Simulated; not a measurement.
## How many bands does the GW gap of InP (F-43m) need?

Wanted: a G0W0 gap for InP (F-43m) that is converged in bands and cutoff, or an estimate of the limit.

Method: G0W0 on PBE, plane waves, PAW.

## 1. Starting point

Symmetry: F-43m, No. 216, cubic system. Conventional cell: a = 5.869 Å, b = 5.869 Å, c = 5.869 Å, α = 90.00°, β = 90.00°, γ = 90.00°. Nearest to In lie 4 P at 2.54 Å. P has 4 In at 2.54 Å nearest. Farther neighbours are not listed.

The cell and positions come from the Crystallography Open Database and are kept as given unless a step says otherwise.

## 2. 210 empty bands, screening to 150 eV

Now the one-shot GW correction: screening in the RPA, then the self-energy of the levels asked for. This step takes hard PAW files.

Input file input.yaml:

```yaml
crystal:
  lattice:
    - [0.0, 2.93435, 2.93435]
    - [2.93435, 0.0, 2.93435]
    - [2.93435, 2.93435, 0.0]
  atoms:
    - { symbol: In, position: [0.0, 0.0, 0.0] }
    - { symbol: P, position: [0.25, 0.25, 0.25] }
kpoints:
  mp_grid: { grid: [8, 8, 8] }
hamiltonian:
  xc: pbe
  pseudopotentials: { kind: paw, source: dft }
scf:
  occupations: { method: fixed }
gw:
  n_empty_bands: 210
  ecut_chi: 150
  qp_bands: [v2, c2]
  qp_kpoints: band_edges
  screening: { model: contour_deformation }
```

Launch:

```console
dft run input.yaml --threads 3 --pin off --max-ram 92160MiB --backend cuda --events-out ev --progress --plain --runs-dir out --devices 1 --max-vram 13GiB
```

Numbers of over 12 decimals in the logs are rounded to 6 here.

Output:

```text
GPUs: using 1 of 1 available (devices: 1).
Engine: dft, x86_64-unknown-linux-gnu
Pseudopotentials: kind: paw
Pseudopotential: In, paw, valence charge 21, recommended cutoff 710 eV (normal), In.paw
Pseudopotential: P, paw, valence charge 5, recommended cutoff 600 eV (normal), P.paw
Functional definition: PBE
  parameter kappa = 0.804
  parameter beta = 0.066725
  exchange = pbe_x(kappa = kappa, mu = beta*pi^2/3)
  correlation = pbe_c(beta = beta)
device memory: the entry about to start is reckoned to put 0.9 GiB on a device that reports 52.5 GiB free (of which the cap on the GPU budget leaves the run 13.0 GiB)
GPU FFT provider: cuFFT
GPU libraries: cuBLAS 13.8.2, cuFFT 12.4.0, cuSOLVER 12.3.4
Crystal: 2 atoms, lattice volume = 50.532 Å³
Basis set: ecut = 710 eV, 2109 PW (Γ)
Bands: 17, of which v1, the nominal top of the filled ones, is band 13 counted from 1 (12 counted from 0)
Symmetry: 24 space group operations
Space group: F-43m (ITA 216), of the structure as read, at distance tolerance 3.7e-5 Å
k-points: 29 of 512 (time reversal used)
Non-local potential: In, projectors of the file, l = 0: 3, l = 1: 3, l = 2: 2, l = 3: 2
Non-local potential: P, projectors of the file, l = 0: 2, l = 1: 2, l = 2: 1
PAW form: soft (Blöchl's): semilocal exchange-correlation on the pseudo side does not see the compensation charge
PAW one-centre angular grid: In, 590 points (default); XC on 64 Gauss nodes
PAW one-centre angular grid: P, 110 points (default); XC on 64 Gauss nodes
Initial density: superposition of atomic densities (chi_scale 0.1, normalization cell, long waves kept (reshape's long-wave potential 0.00 eV rms))
Initial wavefunctions: pseudopotential atomic-orbital guess
GPU buffer pool allocated for 91125 grid points (all kernels)
GPU transforms: local potential and band sums: pruned to the plane-wave sphere, on 40×40×40
Functional: x = pbe(κ = 0.804, μ = 0.219515), c = pbe(β = 0.066725)
SCF iter   1: F=—  HF=-9723.576330 eV  |F-HF|=—  |Δ(HF+E_count)|=         —  Δρ=3.38e-2  dr2=8.56e-1  ethr=3.10e-3  ⟨swp⟩=5.0  Hψ=2249  notcnv=0  defer=48
preconditioner: auto → none  [insulator: Δε(μ)=0.967 eV  Ē_g=14.509 eV  n_scr=14 (ndim 8)  ℏωp=22.2 eV  f_vac=0.001  ε∞_Penn≈3.3]
SCF iter   2: F=—  HF=-9723.372439 eV  |F-HF|=—  |Δ(HF+E_count)|=   2.04e-1  Δρ=1.62e-2  dr2=9.34e-2  ethr=3.10e-3  ⟨swp⟩=3.0  Hψ=923  notcnv=0  defer=48
SCF iter   3: F=—  HF=-9723.362266 eV  |F-HF|=—  |Δ(HF+E_count)|=   1.02e-2  Δρ=6.63e-3  dr2=1.55e-2  ethr=3.59e-4  ⟨swp⟩=2.5  Hψ=723  notcnv=0  defer=56
SCF iter   4: F=—  HF=-9723.362706 eV  |F-HF|=—  |Δ(HF+E_count)|=   4.40e-4  Δρ=1.32e-3  dr2=4.37e-4  ethr=5.96e-5  ⟨swp⟩=3.0  Hψ=817  notcnv=0  defer=53
SCF iter   5: F=—  HF=-9723.362771 eV  |F-HF|=—  |Δ(HF+E_count)|=   6.49e-5  Δρ=2.76e-4  dr2=1.73e-5  ethr=1.68e-6  ⟨swp⟩=2.0  Hψ=816  notcnv=0  defer=53
SCF iter   6: F=—  HF=-9723.362791 eV  |F-HF|=—  |Δ(HF+E_count)|=   1.99e-5  Δρ=4.54e-5  dr2=6.77e-7  ethr=6.64e-8  ⟨swp⟩=2.0  Hψ=618  notcnv=0  defer=31
SCF iter   7: F=-9723.362791 eV  HF=-9723.362791 eV  |F-HF|=3.53e-10  |Δ(HF+E_count)|=   1.73e-7  Δρ=6.71e-6  dr2=1.40e-8  ethr=3.85e-10  ⟨swp⟩=6.2  Hψ=2257  notcnv=0
SCF 1 converged in 7 iterations: F = -9723.362791 eV  dr2 = 1.40e-8
  greatest PAW one-centre occupation: 0.995 electrons in one spin orbital (limit 2), on the In atom at site 0 (counted from 0), in its partial waves of l = 0
device memory: the entry about to start is reckoned to put 1.0 GiB (of the 1.1 GiB reckoned in all, the device holds 0.1 GiB already) on a device that reports 58.7 GiB free (of which the cap on the GPU budget leaves the run 12.9 GiB)
NSCF: frozen V_eff on 29 k-points, pencils in batches of 32, up to order 68
the band table was solved once the SCF had ended and its energy, with any forces and stress, was formed, with the checks that follow a solve (2754 applications of the Hamiltonian). They found nothing against the state; the energy, forces and stress were not computed again (output.eigenvalues in the input reference)
device memory: the entry about to start is reckoned to put 4.6 GiB on a device that reports 59.4 GiB free (of which the cap on the GPU budget leaves the run 13.0 GiB)
NSCF: frozen V_eff on 29 k-points
G₀W₀ screening: q 1/29
[... further progress lines ...]
SCF converged after 7 iterations
Free energy (F): -9723.362791 eV
Harris-Foulkes:  -9723.362791 eV  (|F-HF|=3.53e-10)
Internal energy: -9723.362791 eV  (E = F + TS)
E sigma→0 (E₀):  -9723.362791 eV
Fermi energy:    7.951817 eV
--- Per-component energies (eV) ---
  E_band       = -641.863491
  E_kinetic    = 970.372781
  E_local      = -6479.019087  (includes V_loc(G=0)·N_el)
  E_nonlocal   = 1546.618985
  E_hartree    = 2309.182514
  E_xc         = -337.304988
  E_vxc        = -370.697868  (∫ρ·V_xc dr)
  E_paw        = -4905.457685  (= ΣΔE_a)
  E_vpaw       = -927.511656  (= ΣTr[D̂ρ^β])
  E_aug_tail   = 0.000042  (compensation charges beyond the density's cutoff)
  E_ewald      = -2827.755353
  E_smearing   = -0.000000  (= −TS)
  E_closure    = 0.000000  (closes the sum)
  Σ components = -9723.362791   (vs F -9723.362791, Δ=0.00e0)
--- Band table (eV; the first three rows and the last of 29) ---
  k-point 0: bands = [... 9 lower, -3.5383, 7.9518, 7.9518, 7.9518, 8.6449, 12.0434, 12.0434, 12.0434]
[...]
bands read: the sum over 223 bands ends inside a degenerate multiplet in 6 slots, whose members it reads at an even weight; the widest, k=0: bands 223 to 225 (counted from 1) at 1/3 each
  gw.qp_kpoints: band_edges: 14 of 29 stored k-points solved, in 1 pass; an edge of the gap read off the rows below is read off those points alone
    valence top: of the k-points left out ik 10 came nearest to being solved in a further pass, in band 13 (counted from 1, as in the quasiparticle table): it holds the edge there only if its correction is more favourable than any solved in that band by at least 0.601 eV; those differ by 0.110 eV
    conduction bottom: of the k-points left out ik 18 came nearest to being solved in a further pass, in band 14 (counted from 1, as in the quasiparticle table): it holds the edge there only if its correction is more favourable than any solved in that band by at least 1.260 eV; those differ by 0.241 eV
  `?` marks the rows in doubt; gw_qp.tsv's column doubts and the gw_qp event give each row's grounds
    ik  band        ε_KS         Σx   Σc(E_QP)       V_xc       Z   E_QP_lin       E_QP  E_QP is
     0    12      7.9518   -16.5773     1.0252   -15.0698  0.7437     7.4548     7.4696  root
     0    13      7.9518   -16.5773     1.0252   -15.0698  0.7437     7.4548     7.4696  root
     0    14      8.6449   -10.5187    -3.5303   -14.0837  0.7681     8.6797     8.6796  root
     0    15     12.0434    -7.1324    -4.3242   -11.5520  0.7558    12.1392    12.1388  root
     1    12      7.7673   -16.4197     1.0960   -14.8293  0.7430     7.2565     7.2728  root
     1    13      7.7673   -16.4197     1.0960   -14.8293  0.7430     7.2565     7.2728  root
     1    14      9.5932   -10.2545    -3.5636   -13.8498  0.7608     9.6249     9.6249  root
     1    15     12.1929    -7.4606    -4.3475   -11.8735  0.7501    12.2584    12.2581  root
     2    12      7.3987   -16.2136     1.2607   -14.4345  0.7408     6.8605     6.8803  root ?
     2    13      7.3987   -16.2136     1.2607   -14.4345  0.7408     6.8605     6.8803  root ?
     2    14      9.7395    -9.1139    -3.8361   -13.0142  0.7655     9.8039     9.8037  root
     2    15     12.7404    -7.1118    -4.5742   -11.7911  0.7425    12.8460    12.8455  root
     3    12      7.0980   -16.0989     1.4003   -14.1620  0.7385     6.5385     6.5616  root ?
     3    13      7.0980   -16.0989     1.4003   -14.1620  0.7385     6.5385     6.5616  root ?
     3    14      9.5365    -9.0171    -3.7982   -12.8735  0.7683     9.5948     9.5947  root
     3    15     12.8079    -6.8374    -4.5551   -11.4806  0.7430    12.8963    12.8960  root
     4    12      6.9869   -16.0625     1.4521   -14.0676  0.7376     6.4198     6.4441  root ?
     4    13      6.9869   -16.0625     1.4521   -14.0676  0.7376     6.4198     6.4441  root ?
     4    14      9.4457    -9.0536    -3.7740   -12.8828  0.7690     9.5010     9.5008  root
     4    15     12.7608    -6.7372    -4.5193   -11.3366  0.7448    12.8412    12.8409  root
     5    12      7.4402   -16.1228     1.2108   -14.3995  0.7414     6.9087     6.9278  root ?
     5    13      7.4402   -16.1228     1.2108   -14.3995  0.7414     6.9087     6.9278  root ?
     5    14     10.1216   -10.6582    -3.6540   -14.3613  0.7532    10.1707    10.1706  root
     5    15     11.4084    -6.8878    -4.1279   -11.0530  0.7642    11.4458    11.4457  root
     8    12      6.1740   -15.5849     1.6346   -13.3965  0.7303     5.5924     5.6203  root ?
     8    13      6.7340   -15.9016     1.5544   -13.7929  0.7352     6.1527     6.1797  root ?
     8    14     10.2764    -9.1578    -3.9324   -13.1671  0.7601    10.3535    10.3532  root
     8    15     12.3717    -6.5006    -4.4171   -10.9484  0.7492    12.4025    12.4024  root
    11    12      6.8834   -15.6242     1.3826   -13.7052  0.7378     6.3235     6.3470  root ?
    11    13      7.7168   -16.4578     1.1357   -14.8220  0.7426     7.1998     7.2168  root
    11    14     10.2704    -9.8027    -3.9462   -13.8424  0.7552    10.3642    10.3639  root
    11    15     12.1105    -7.4734    -4.2578   -11.7635  0.7522    12.1427    12.1427  root
    12    12      6.5522   -15.7302     1.6203   -13.5509  0.7327     5.9648     5.9933  root ?
    12    13      6.5522   -15.7302     1.6203   -13.5509  0.7327     5.9648     5.9933  root ?
    12    14     10.4435    -7.0913    -3.8861   -10.9812  0.7709    10.4473    10.4473  root
    12    15     11.0759    -8.5576    -4.2340   -12.8588  0.7498    11.1433    11.1431  root
    17    12      5.8859   -15.5272     1.9315   -13.0121  0.7239     5.2662     5.3023  root ?
    17    13      5.8859   -15.5272     1.9315   -13.0121  0.7239     5.2662     5.3023  root ?
    17    14      9.8727    -6.8293    -3.6962   -10.4555  0.7759     9.8029     9.8026  root
    17    15     10.5872    -7.7089    -4.0382   -11.7813  0.7623    10.6213    10.6213  root
    20    12      5.6464   -15.4561     2.0418   -12.8241  0.7203     5.0174     5.0562  root ?
    20    13      5.6464   -15.4561     2.0418   -12.8241  0.7203     5.0174     5.0562  root ?
    20    14      9.7245    -6.5792    -3.6383   -10.1045  0.7776     9.6119     9.6115  root
    20    15     10.2229    -7.8805    -3.9228   -11.8442  0.7661    10.2638    10.2637  root
    23    12      5.2756   -15.3454     2.1013   -12.6671  0.7128     4.6626     4.6987  root ?
    23    13      6.3311   -15.5941     1.7005   -13.3240  0.7311     5.7302     5.7615  root ?
    23    14     11.1151    -8.9829    -4.2826   -13.3937  0.7497    11.2439    11.2432  root
    23    15     12.1372    -6.2577    -4.2887   -10.5250  0.7535    12.1158    12.1158  root
    27    12      5.3149   -15.3454     2.1848   -12.5676  0.7135     4.6805     4.7218  root ?
    27    13      5.3268   -14.9545     2.1066   -12.2555  0.7155     4.6932     4.7343  root ?
    27    14     10.6446    -6.8614    -3.8689   -10.6621  0.7676    10.5766    10.5764  root
    27    15     11.0535    -8.1371    -4.2274   -12.4621  0.7543    11.1515    11.1512  root
    28    12      5.0181   -15.3199     2.3568   -12.3682  0.7047     4.3804     4.4232  root ?
    28    13      5.0609   -14.6379     2.2039   -11.8416  0.7089     4.4259     4.4685  root ?
    28    14     12.2432    -6.9487    -4.3028   -11.2294  0.7443    12.2212    12.2212  root
    28    15     12.3175    -9.0174    -4.9617   -14.2075  0.7199    12.5487    12.5458  root
```

It took 55 s on 1 × NVIDIA H100 80GB HBM3 (shared by 6 runs) with 3 threads of AMD EPYC 7R13 (Zen 3), shared host; peak memory 1.7 GiB; 89 s of CPU time.

Numbers from this step:

```
bands summed                                 : 223
RPA ε∞ on this mesh (eigenvalues)            : 14.26, 14.26, 14.26
plane waves in the screening matrix          : 181
q-points in the mesh                         : 512
G0W0 gap on the mesh                         : 1.210 eV
k of the valence top                         : 0, 0, 0
k of the conduction bottom                   : 0, 0, 0
starting gap on the mesh                     : 0.6931 eV
Z at the valence top                         : 0.7437
Z at the conduction bottom                   : 0.7681
least direct G0W0 gap on the computed points : 1.210 eV
```

The gap on the mesh goes from 0.69 eV to 1.21 eV, a correction of +0.52 eV. Between the two edge states, bare exchange in place of the xc potential would open the gap by 5.07 eV, and correlation takes back 4.56 eV.

## 3. 453 empty bands, screening to 250 eV

Another rung: the empty bands reach about as high as the screening cutoff, so the two stay in balance.

Edit input.yaml of step 2 so:

```diff
@@ -16,4 +16,4 @@
 gw:
-  n_empty_bands: 210
-  ecut_chi: 150
+  n_empty_bands: 453
+  ecut_chi: 250
   qp_bands: [v2, c2]
```

Output:

```text
GPUs: using 1 of 1 available (devices: 1).
[...]
GPU FFT provider: cuFFT
GPU libraries: cuBLAS 13.8.2, cuFFT 12.4.0, cuSOLVER 12.3.4
Crystal: 2 atoms, lattice volume = 50.532 Å³
Basis set: ecut = 710 eV, 2109 PW (Γ)
Bands: 17, of which v1, the nominal top of the filled ones, is band 13 counted from 1 (12 counted from 0)
Symmetry: 24 space group operations
[...]
k-points: 29 of 512 (time reversal used)
[...]
GPU buffer pool allocated for 91125 grid points (all kernels)
[...]
SCF iter   1: F=—  HF=-9723.576330 eV  |F-HF|=—  |Δ(HF+E_count)|=         —  Δρ=3.38e-2  dr2=8.56e-1  ethr=3.10e-3  ⟨swp⟩=5.0  Hψ=2249  notcnv=0  defer=48
[...]
SCF iter   7: F=-9723.362791 eV  HF=-9723.362791 eV  |F-HF|=3.53e-10  |Δ(HF+E_count)|=   1.73e-7  Δρ=6.71e-6  dr2=1.40e-8  ethr=3.85e-10  ⟨swp⟩=6.2  Hψ=2257  notcnv=0
SCF 1 converged in 7 iterations: F = -9723.362791 eV  dr2 = 1.40e-8
[...]
NSCF: frozen V_eff on 29 k-points, pencils in batches of 32, up to order 68
[...]
NSCF: frozen V_eff on 29 k-points
G₀W₀ screening: q 1/29
[... further progress lines ...]
SCF converged after 7 iterations
Free energy (F): -9723.362791 eV
[...]
Internal energy: -9723.362791 eV  (E = F + TS)
E sigma→0 (E₀):  -9723.362791 eV
Fermi energy:    7.951817 eV
[...]
--- Band table (eV; the first three rows and the last of 29) ---
  k-point 0: bands = [... 9 lower, -3.5383, 7.9518, 7.9518, 7.9518, 8.6449, 12.0434, 12.0434, 12.0434]
[...]
1    12      7.7673   -16.4197     1.0153   -14.8293  0.7426     7.1617     7.1922  root ?
     1    13      7.7673   -16.4197     1.0153   -14.8293  0.7426     7.1617     7.1922  root ?
     1    14      9.5932   -10.2545    -3.6579   -13.8498  0.7604     9.5307     9.5306  root
     1    15     12.1929    -7.4606    -4.4179   -11.8735  0.7498    12.1879    12.1879  root
     2    12      7.3987   -16.2136     1.1866   -14.4345  0.7404     6.7700     6.8062  root ?
     2    13      7.3987   -16.2136     1.1866   -14.4345  0.7404     6.7700     6.8062  root ?
     2    14      9.7395    -9.1139    -3.9213   -13.0142  0.7651     9.7186     9.7186  root
     2    15     12.7404    -7.1118    -4.6391   -11.7911  0.7422    12.7807    12.7806  root
     3    12      7.0980   -16.0989     1.3313   -14.1620  0.7381     6.4509     6.4925  root ?
     3    13      7.0980   -16.0989     1.3313   -14.1620  0.7381     6.4509     6.4925  root ?
     3    14      9.5365    -9.0171    -3.8819   -12.8735  0.7680     9.5110     9.5110  root
     3    15     12.8079    -6.8374    -4.6155   -11.4806  0.7429    12.8356    12.8356  root
[...]
23    13      6.3311   -15.5941     1.6448   -13.3240  0.7307     5.6527     5.7058  root ?
[...]
27    12      5.3149   -15.3454     2.1407   -12.5676  0.7132     4.6134     4.6778  root ?
    27    13      5.3268   -14.9545     2.0634   -12.2555  0.7152     4.6279     4.6911  root ?
[...]
27    15     11.0535    -8.1371    -4.3064   -12.4621  0.7540    11.0722    11.0722  root
    28    12      5.0181   -15.3199     2.3154   -12.3682  0.7044     4.3173     4.3818  root ?
    28    13      5.0609   -14.6379     2.1634   -11.8416  0.7087     4.3651     4.4280  root
    28    14     12.2432    -6.9487    -4.3643   -11.2294  0.7440    12.1600    12.1597  root
    28    15     12.3175    -9.0174    -5.0592   -14.2075  0.7194    12.4492    12.4484  root
```

It took 2.6 min on 1 × NVIDIA H100 80GB HBM3 (shared by 6 runs) with 3 threads; peak memory 3.1 GiB; 4.3 min of CPU time.

This step gave:

| Property | Result |
| --- | --- |
| bands summed | 466 |
| RPA ε∞ on this mesh (eigenvalues) | 14.26, 14.26, 14.26 |
| plane waves in the screening matrix | 459 |
| q-points in the mesh | 512 |
| G0W0 gap on the mesh | 1.196 eV |
| k of the valence top | 0, 0, 0 |
| k of the conduction bottom | 0, 0, 0 |
| starting gap on the mesh | 0.6931 eV |
| Z at the valence top | 0.7433 |
| Z at the conduction bottom | 0.7677 |
| least direct G0W0 gap on the computed points | 1.196 eV |

Against the run with 8×8×8 mesh, 210 empty bands, screening to 150 eV, hard PAW files, the gap moves by −0.014 eV.

[end of part 1 of 2]

[Paths, hosts, dates, memory and timing lines, banners, echoed tables and standing remarks are left out of the program output.]

[Logs are printed without paths, hosts, clocks, repeated set-up lines and the standing remarks that a program may print on its own settings, such as how far it seeks lower states.]

[Runs of the session that timed out or met a known fault of the program may be left out.]

[Cells called generated may have been cut or substituted from an entry of the Crystallography Open Database or the Materials Project.]

[Hosts, paths, dates, database ids (printed as entryN), source tags and the programs' standing remarks are cut or masked in the printed files.]
